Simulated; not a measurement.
## Self-trapping of an added hole in CsBr (Fm-3m)

Aim: find out whether an added hole stays on a pair of Br atoms pulled together in CsBr (Fm-3m) by distorting the lattice there, how its energy compares with the band edge, and how the answer depends on the level of theory. The model is a cell of 128 host atoms.

Calculated with an electronic-structure code; plane-wave PAW DFT, HSE06; relaxation of all atoms of a supercell at fixed charge in a uniform background.

In doubt: the hybrid run may have settled on a false gap or state (step 2), so the values of those runs are not to be relied on; a hybrid run on one k-point (step 2), which bears on gaps, levels and energies.

### Step 1. The starting structure

The cell holds 128 atoms: 64 Cs and 64 Br. Cell: a = 20.351 Å, b = 20.351 Å, c = 20.351 Å, α = 60.0°, β = 60.0°, γ = 60.0°. It derives from CsBr (space group Fm-3m). Nearest the centre at fractional (0.250, 0.625, 0.375): Br20 at 1.40 Å, Br52 at 1.40 Å, Cs53 at 2.54 Å, Cs59 at 2.54 Å, Br44 at 4.41 Å, Br28 at 4.41 Å, Br22 at 4.41 Å, Cs29 at 4.41 Å. The cell carries charge +1.

Screening for the image-charge correction: ε∞ = 2.65, ε0 = 5.78, computed on the host (DFPT, PBEsol).

The cell's shortest repeat is 20.4 Å.

The centre named in tables marks the trial (a pair of Br atoms pulled together), and distances without another origin count from it. The distances above are those of the displaced start.

### Step 2. Relaxation with the hole, HSE06

A share of exact exchange removes much of the self-interaction that would spread the carrier over the cell. The share of exact exchange was chosen, not fitted; 1/ε∞ of the host is 0.38. A carrier doesn't trap itself from the perfect lattice, where equivalent sites compete, so the atoms around the trial site start displaced and the spin starts there. The total moment is locked to that of one carrier.

qp1_M1_trap.hrelax/input.yaml

```yaml
crystal:
  lattice:
    - [0.0, 14.39053461, 14.39053461]
    - [14.39053461, 0.0, 14.39053461]
    - [14.39053461, 14.39053461, 0.0]
  atoms:
    - { symbol: Cs, position: [0.0, 0.0, 0.0] }
    - { symbol: Br, position: [0.125, 0.125, 0.125] }
    - { symbol: Cs, position: [0.0, 0.0, 0.25] }
[... 8 atom lines left out ...]
    - { symbol: Br, position: [0.125, 0.375, 0.375] }
[... 1 atom line left out ...]
    - { symbol: Br, position: [0.125, 0.375, 0.625] }
[... 3 atom lines left out ...]
    - { symbol: Br, position: [0.125, 0.625, 0.125] }
[... 1 atom line left out ...]
    - { symbol: Br, position: [0.181426, 0.625, 0.375], spin: 0.5 }
    - { symbol: Cs, position: [0.0, 0.5, 0.5] }
    - { symbol: Br, position: [0.125, 0.625, 0.625] }
    - { symbol: Cs, position: [0.0, 0.5, 0.75] }
[... 2 atom lines left out ...]
    - { symbol: Br, position: [0.125, 0.875, 0.125] }
    - { symbol: Cs, position: [0.0, 0.75, 0.25] }
    - { symbol: Br, position: [0.125, 0.875, 0.375] }
    - { symbol: Cs, position: [0.0, 0.75, 0.5] }
[... 1 atom line left out ...]
    - { symbol: Cs, position: [0.0, 0.75, 0.75] }
[... 3 atom lines left out ...]
    - { symbol: Cs, position: [0.25, 0.0, 0.25] }
[... 6 atom lines left out ...]
    - { symbol: Br, position: [0.375, 0.375, 0.125] }
[... 1 atom line left out ...]
    - { symbol: Br, position: [0.375, 0.375, 0.375] }
    - { symbol: Cs, position: [0.25, 0.25, 0.5] }
    - { symbol: Br, position: [0.375, 0.375, 0.625] }
    - { symbol: Cs, position: [0.25, 0.25, 0.75] }
[... 2 atom lines left out ...]
    - { symbol: Br, position: [0.375, 0.625, 0.125] }
    - { symbol: Cs, position: [0.25, 0.5, 0.25] }
    - { symbol: Br, position: [0.318574, 0.625, 0.375], spin: 0.5 }
    - { symbol: Cs, position: [0.25, 0.5, 0.5] }
    - { symbol: Br, position: [0.375, 0.625, 0.625] }
    - { symbol: Cs, position: [0.25, 0.5, 0.75] }
[... 1 atom line left out ...]
    - { symbol: Cs, position: [0.25, 0.75, 0.0] }
    - { symbol: Br, position: [0.375, 0.875, 0.125] }
    - { symbol: Cs, position: [0.25, 0.75, 0.25] }
    - { symbol: Br, position: [0.375, 0.875, 0.375] }
    - { symbol: Cs, position: [0.25, 0.75, 0.5] }
[... 12 atom lines left out ...]
    - { symbol: Br, position: [0.625, 0.375, 0.125] }
    - { symbol: Cs, position: [0.5, 0.25, 0.25] }
    - { symbol: Br, position: [0.625, 0.375, 0.375] }
    - { symbol: Cs, position: [0.5, 0.25, 0.5] }
[... 3 atom lines left out ...]
    - { symbol: Cs, position: [0.5, 0.5, 0.0] }
    - { symbol: Br, position: [0.625, 0.625, 0.125] }
    - { symbol: Cs, position: [0.5, 0.5, 0.25] }
    - { symbol: Br, position: [0.625, 0.625, 0.375] }
    - { symbol: Cs, position: [0.5, 0.5, 0.5] }
[... 3 atom lines left out ...]
    - { symbol: Cs, position: [0.5, 0.75, 0.0] }
[... 1 atom line left out ...]
    - { symbol: Cs, position: [0.5, 0.75, 0.25] }
[... 24 atom lines left out ...]
    - { symbol: Br, position: [0.875, 0.625, 0.375] }
[... 1 atom line left out ...]
    - { symbol: Br, position: [0.875, 0.625, 0.625] }
[... 5 atom lines left out ...]
    - { symbol: Br, position: [0.875, 0.875, 0.375] }
[... 1 atom line left out ...]
    - { symbol: Br, position: [0.875, 0.875, 0.625] }
[... 1 atom line left out ...]
    - { symbol: Br, position: [0.875, 0.875, 0.875] }
  host:
    repeats: [4, 4, 4]
    atoms:
      - { symbol: Cs, position: [0.0, 0.0, 0.0] }
      - { symbol: Br, position: [0.5, 0.5, 0.5] }
total_charge: 1
basis:
  ecutwfc: 420
  xc_grid: 2
hamiltonian:
  xc: hse06
kpoints:
  mp_grid: { grid: [1, 1, 1] }
magnetization:
  spin_polarized: true
  initial_magnetization: 1
  spin_locking: { lock_magnetization: hard }
scf:
  occupations: { method: fixed }
  max_iter: 80
output:
  forces: true
  charged_corrections:
    epsilon: 2.65
    static_epsilon: 5.78
    defect_position: [0.25, 0.625, 0.375]
relax:
  f_tol: 0.03
  max_steps: 45
  random_displacement: { amplitude: 0.02, seed: 4702 }
checkpoint:
  write: "../qp1_M1_trap.hrelax.run"
  compress: false
  write_wavefunctions: true
  write_every: 100000
```

Started as:

```sh
> dft run input.yaml --threads 32 --pin off --max-ram 131891MiB --backend cuda --events-out ev --progress --plain --runs-dir out
```

Numbers of over 12 decimals in the logs are rounded to 6 here.

Output:

```text
[... repeated set-up lines and file paths are left out, and long positions are rounded to six places ...]
Engine: dft, aarch64-unknown-linux-gnu
Pseudopotentials: kind: paw
Pseudopotential: Cs, paw, valence charge 9, recommended cutoff 420 eV (normal), Cs.paw
Pseudopotential: Br, paw, valence charge 7, recommended cutoff 420 eV (normal), Br.paw
Functional definition: HSE06
  parameter a = 0.25
  parameter omega = 0.11/bohr
  exchange = pbe_x - a*pbe_x_sr(omega) + a*exact_x_sr(omega)
  correlation = pbe_c
davidson cushion auto → on  (no smearing: the cushion is to keep the highest requested band from converging to the state above it; pin scf.eigensolver.cushion to override)
[...]
Crystal: 128 atoms, lattice volume = 5960.199 Å³
Basis set: ecut = 420 eV, 116125 PW (Γ), exchange–correlation on 288×288×288 points (8 copies of the dense FFT grid, shifted against one another)
Bands: 640, of which v1, the nominal top of the filled ones, is band 512 counted from 1 (511 counted from 0)
Symmetry: 1 space group operations
k-points: 1
Non-local potential: Cs, projectors of the file, l = 0: 3, l = 1: 2, l = 2: 2, l = 3: 2
Non-local potential: Br, projectors of the file, l = 0: 2, l = 1: 2, l = 2: 2
PAW form: soft (Blöchl's): semilocal exchange-correlation on the pseudo side does not see the compensation charge
PAW frozen core: Cs, regenerated for the run's functional, and the local potential with it (the file was generated under x = pbe(κ = 0.804, μ = 0.219515), c = pbe(β = 0.066725))
PAW frozen core: Br, regenerated for the run's functional, and the local potential with it (the file was generated under x = pbe(κ = 0.804, μ = 0.219515), c = pbe(β = 0.066725))
PAW one-centre angular grid: Cs, 194 points (default); XC on 96 Gauss nodes
PAW one-centre angular grid: Br, 110 points (default); XC on 64 Gauss nodes
Initial density: superposition of atomic densities (chi_scale 0.1, normalization cell, long waves kept (reshape's long-wave potential 0.08 eV rms))
Starting moments: Σ|m| = 1 μB on 2 of 128 sites
Initial wavefunctions: pseudopotential atomic-orbital guess
[...]
Functional: x = pbe(κ = 0.804, μ = 0.219515), c = pbe(β = 0.066725), warm-up for x = pbe(κ = 0.804, μ = 0.219515) + 0.25 (exact − pbe) at short range (hse, ω = 0.207870 Å⁻¹), c = pbe(β = 0.066725); [...]
iter 1 solved again at ethr=7.85e-3 eV; its pass at ethr=1.00e-1 eV (dr2=8.03e1 eV) is discarded
SCF iter   1: F=—  HF=-541311.401978 eV  |Δ(HF+E_count)|=         —  Δρ=1.23e-2 (↑1.22e-2 ↓1.23e-2)  dr2=8.18e1  dr2_m=4.96e-2  M=1.000 μB ∫|m|=1.076 μB  Hψ=8956  reapply=1
preconditioner: auto → none  [insulator: Δε(μ)=1.247 eV  Ē_g=10.481 eV  n_scr=868 (ndim 8)  ℏωp=14.4 eV  f_vac=0.000]
SCF iter   2: F=—  HF=-541283.521966 eV  |Δ(HF+E_count)|=    2.79e1  Δρ=5.46e-3 (↑5.23e-3 ↓5.46e-3)  dr2=1.49e1  dr2_m=3.41e-2  M=1.000 μB ∫|m|=1.199 μB  Hψ=3160
[...]
SCF iter  39: F=-541281.212943 eV  HF=-541281.212943 eV  |Δ(HF+E_count)|=   8.80e-8  Δρ=4.16e-7 (↑1.90e-7 ↓4.16e-7)  dr2=2.95e-8  dr2_m=3.69e-9  M=1.000 μB ∫|m|=1.085 μB  Hψ=2831
SCF 1 converged in 39 iterations: F = -541281.212943 eV  dr2 = 2.95e-8
  greatest PAW one-centre occupation: 0.927 electrons in one spin orbital (limit 2), on the Cs atom at site 58 (counted from 0), in its partial waves of l = 0
the semilocal start has a gap of 0.005 eV: under exact exchange another state, often on complex orbitals, can lie lower than the one that it leads to. A single point with scf.lower_state_search: full and scf.eigensolver.gamma_real: false can look for it
[...]
Starting moments: Σ|m| = 1 μB on 2 of 128 sites; this step starts from the density that it was given
[...]
Exchange kernel: α = 0.2500, screened, ω = 0.2079 Å⁻¹, Wigner–Seitz truncation, v(0) = 1044.5307 eV·Å³, q-mesh 1×1×1, nearest image of the exchange supercell L = 20.35 Å, pair-density grid 72×72×72, without the augmentation charges, whose exchange is taken in [...]
Frozen-core exchange: fock
[...]
hybrid outer 1: dexx = +2.060e-1 eV, tail = 3.16e-4 eV
[...]
hybrid outer 2: dexx = +3.865e-6 eV, tail = 2.06e-7 eV, Δε = 5.97e-3 eV (about 1.58e-4 eV left of the loop's levels), ΔF = 5.51e-3 eV/Å (tail 9.47e-4)
[...]
hybrid outer 1: dexx = +3.318e0 eV, tail = 2.26e-3 eV
[...]
hybrid outer 2: dexx = +3.501e-5 eV, tail = 1.24e-5 eV, Δε = 1.68e-2 eV (about 1.54e-3 eV left of the loop's levels), ΔF = 1.12e-1 eV/Å (tail 2.76e-2)
[...]
SCF 6 converged in 7 iterations: F = -541729.385827 eV  dr2 = 5.30e-6
[...]
SCF 7 converged in 3 iterations: F = -541729.368099 eV  dr2 = 7.80e-6
[...]
relax step   3: F+E_penalty+E_count = -541729.36810089 eV  Δ(F+E_penalty+E_count) = -5.684e-1 eV  max|allowed force component| = 4.847e-1 eV/Å  Δτ_max = 0.1970 Å  (10 SCF iters, dr2 threshold 1.00e-4 eV, accepted)
[... the SCF cycles and remarks between the steps are left out from here to the last step ...]
relax step   4: F+E_penalty+E_count = -541729.54608898 eV  Δ(F+E_penalty+E_count) = -1.780e-1 eV  max|allowed force component| = 3.303e-1 eV/Å  Δτ_max = 0.2000 Å  (11 SCF iters, dr2 threshold 3.35e-5 eV, accepted)
relax step   5: F+E_penalty+E_count = -541729.63094485 eV  Δ(F+E_penalty+E_count) = -8.486e-2 eV  max|allowed force component| = 1.891e-1 eV/Å  Δτ_max = 0.0795 Å  (10 SCF iters, dr2 threshold 1.55e-5 eV, accepted)
[...]
hybrid outer 1: dexx = +4.266e-1 eV, tail = 1.64e-4 eV
[...]
hybrid outer 2: dexx = +3.999e-6 eV, tail = 1.17e-6 eV, Δε = 1.89e-3 eV (about 1.54e-4 eV left of the loop's levels), ΔF = 2.72e-2 eV/Å (tail 7.27e-3)
[...]
hybrid outer 1: dexx = +4.097e-1 eV, tail = 1.55e-4 eV
[...]
SCF iter   1: F=—  HF=-541729.644774 eV  |Δ(HF+E_count)|=         —  Δρ=4.30e-6 (↑4.30e-6 ↓4.15e-6)  dr2=5.03e-6  dr2_m=4.77e-8  M=1.000 μB ∫|m|=1.116 μB  Hψ=3184
SCF iter   2: F=—  HF=-541729.644778 eV  |Δ(HF+E_count)|=   3.75e-6  Δρ=3.35e-6 (↑3.35e-6 ↓3.23e-6)  dr2=2.70e-6  dr2_m=3.00e-8  M=1.000 μB ∫|m|=1.116 μB  Hψ=4872
SCF iter   3: F=—  HF=-541729.644778 eV  |Δ(HF+E_count)|=   4.17e-7  Δρ=1.37e-6 (↑1.25e-6 ↓1.37e-6)  dr2=1.09e-6  dr2_m=4.58e-9  M=1.000 μB ∫|m|=1.116 μB  Hψ=3998
SCF iter   4: F=-541729.644778 eV  HF=-541729.644778 eV  |Δ(HF+E_count)|=   4.38e-7  Δρ=5.82e-7 (↑5.82e-7 ↓5.70e-7)  dr2=8.48e-8  dr2_m=1.36e-9  M=1.000 μB ∫|m|=1.116 μB  Hψ=3411
SCF 16 converged in 4 iterations: F = -541729.644778 eV  dr2 = 8.48e-8
[...]
hybrid outer 2: dexx = +3.453e-6 eV, tail = 2.05e-7 eV, Δε = 1.45e-3 eV (about 5.13e-5 eV left of the loop's levels), ΔF = 1.52e-2 eV/Å (tail 2.85e-3)
[...]
relax step   7: F+E_penalty+E_count = -541729.64477835 eV  Δ(F+E_penalty+E_count) = -1.106e-3 eV  max|allowed force component| = 1.900e-2 eV/Å  Δτ_max = 0.0219 Å  (10 SCF iters, accepted)
hybrid SCF converged: 2 outer / 10 inner (+0 warm-up), last move |dexx| = 3.45e-6 eV, tail = 2.05e-7 eV
Magnetization: 1.0000 μB (512.0000 up, 511.0000 down)
Absolute magnetization: 1.0995 μB (∫|ρ↑−ρ↓|, with the PAW one-centre terms)
Spin contamination: 0.0041 ħ² per cell (⟨S²⟩ above its minimum at these occupations)
Per-site moments (μB) at R_I (Å): [(2.781013028804378e-6, 1.446443), (-3.176659676120026e-7, 1.478295), (-1.6165763066391295e-6, 1.474230), [... 6 left out ...]
Free energy (F): -541729.644778 eV
Harris-Foulkes:  -541729.644778 eV  (|F-HF|=4.33e-8)
Internal energy: -541729.644778 eV  (E = F + TS)
E sigma→0 (E₀):  -541729.644778 eV
Fermi energy:    0.662695 (↑ 0.662674, ↓ 0.662695) eV
--- Per-component energies (eV) ---
  E_band       = -6231.954074
  E_kinetic    = 17709.921719
  E_local      = -32374.478825  (includes V_loc(G=0)·N_el)
  E_nonlocal   = 6407.050533
  E_hartree    = 10104.238455
  E_xc         = -22338.412899
  E_vxc        = -11897.209810  (∫ρ·V_xc dr)
  E_exx        = -1887.712570  (= α·E_x^exact, valence–valence)
  E_paw        = -472415.563513  (= ΣΔE_a)
  E_vpaw       = -2510.291868  (= ΣTr[D̂ρ^β])
  E_aug_tail   = -0.000095  (compensation charges beyond the density's cutoff)
  E_ewald      = -46901.342405
  E_core_change = -33.345183  (= ΣΔE_core)
  E_smearing   = -0.000000  (= −TS)
  E_closure    = 0.000004  (closes the sum)
  E_deformation_potential = 9.641222  (in the stress; not in F)
  Σ components = -541729.644778   (vs F -541729.644778, Δ=-1.16e-10)
--- Forces (eV/Å), atoms counted from 1 ---
  atom   1  Cs     0.00044673    -0.00855087    -0.00215640
  atom   2  Br    -0.00223240     0.00197517    -0.00199788
  [... 4 atoms left out ...]
  [... 122 more lines of this table ...]
  max |Σ_I F_I| component: 5.74e-5 eV/Å
--- Charged-cell corrections in eV (Makov–Payne, q = +1.000 e, ε = 5.780) ---
  F (periodic)     = -541729.644778  (uncorrected; the corrections below are reported, never added to it)
  E_corr1          = +0.198433  (monopole, q²α_M/2εL)
  F Makov-Payne    = -541729.446346  (F + E_corr1; no measured alignment; for a localised charge, not one spread in a band: unchecked)
  no potential alignment in this run, which stands beside a crystal: run the host's input off dft write-host-input, and read the two finished runs by dft place-levels (neither reads a slab, a wire or a sheet, whose cell leaves a vacuum)
--- Band table (eV) ---
  k-point 0 ↑: bands = ["-20.1521", "-20.1513", "-20.1486", "-20.1481", "-20.0887", "-20.0847", "-20.0530", "-20.0525", "-20.0453", [... rest cut ...]
  k-point 0 ↓: bands = ["-20.1512", "-20.1504", "-20.1476", "-20.1471", "-20.0892", "-20.0856", "-20.0525", "-20.0521", "-20.0448", [... rest cut ...]
  guard bands above this table: 59 of the run's 640 bands. The solve was not asked for them (output.publish_guard_bands: true or output.eigenvalues: true publishes all)
--- Relaxed structure (7 steps of the walk, 7 accepted, 0 SCFs on fresh bases) ---
  F+E_penalty+E_count = -541729.64477835 eV   max|allowed force component| = 1.900e-2 eV/Å
  atoms:
    - { symbol: Cs, position: [-0.006262, 0.004186, -0.004235] }
    - { symbol: Br, position: [0.125541, 0.125131, 0.123771] }
    [... 4 atoms left out ...]
  [... 122 more lines of this table ...]
```

Run time: 3.9 min. Hardware: 1 × NVIDIA GB200 with 32 threads of Arm Neoverse V2, shared host; peak memory 7.4 GiB; 11 min of CPU time.

Relaxation path:

| step | energy less that of the first step (eV) | largest force component (eV/Å) |
| --- | --- | --- |
| 1 | 0.0000 | 2.8237 |
| 2 | -1.2883 | 1.2844 |
| 3 | -1.8567 | 0.4847 |
| 4 | -2.0347 | 0.3303 |
| 5 | -2.1196 | 0.1891 |
| 6 | -2.1323 | 0.0662 |
| 7 | -2.1334 | 0.0190 |

The atoms that moved most (Å, from the sites as typed, ahead of the random displacement, the mean shift of all atoms taken out):

```csv
atom,dx,dy,dz,length
Cs53,-0.002,0.462,-0.461,0.653
Cs59,-0.001,-0.461,0.461,0.652
Br46,0.000,0.245,-0.013,0.246
Br58,0.001,-0.013,0.245,0.245
Br14,0.000,0.012,-0.245,0.245
Br26,0.000,-0.244,0.012,0.244
Cs15,0.000,-0.029,-0.153,0.156
Cs65,0.000,0.029,0.153,0.156
```

The moves above count from the input, in which the atoms at the trial site were already displaced.

The atoms nearest to the centre after the run:

```
atom  distance (Å)
Br20         1.442
Br52         1.445
Cs59         3.194
Cs53         3.199
Cs83         4.363
Cs51         4.363
Cs61         4.364
Cs29         4.364
```

Largest moments: 0.40 μB on Br20, 0.40 μB on Br52 and 0.00 μB on Cs27. The sizes of the moments in the atoms' spheres add to about 0.8 μB, shared by 2.0 atoms in effect, 99 % of it within 3.2 Å of the largest: the carrier is localised at or next to the trial site.

### Step 3. The states that it is compared with

Its energy has a meaning only beside the cell without the carrier and the carrier left in the undistorted cell, under the same functional.

Times on 1 × NVIDIA GB200 with 32 threads of Arm Neoverse V2, shared host:

```csv
charge,start,kind,largest moment on one atom (μB),time
0,ideal sites,relaxation,-,25 s
+1,ideal sites,"single point, state in doubt",0.01,67 s
```

Distances from Br20, which holds the largest moment, without and with the hole:

```
atom  without (Å)  with (Å)  change (Å)
Br52         5.09      2.89       -2.20
Cs59         3.60      3.51       -0.09
Cs53         3.60      3.51       -0.09
Cs51         3.60      3.76        0.16
Cs27         3.60      4.48        0.88
Cs21         3.60      4.48        0.88
Cs29         3.60      3.76        0.16
```

The hole binds Br20 and Br52 into a pair, 5.09 Å apart without it and 2.89 Å with it.

[end of part 1 of 2]

[Logs are printed without paths, hosts, clocks, repeated set-up lines and the standing remarks that a program may print on its own settings, such as how far it seeks lower states.]

[Hosts, paths, dates, database ids (printed as entryN), source tags and the programs' standing remarks are cut or masked in the printed files.]

[For some hosts the program warned that the k-mesh of the response run may be too coarse for force constants and the static dielectric constant; such warnings are not shown here.]
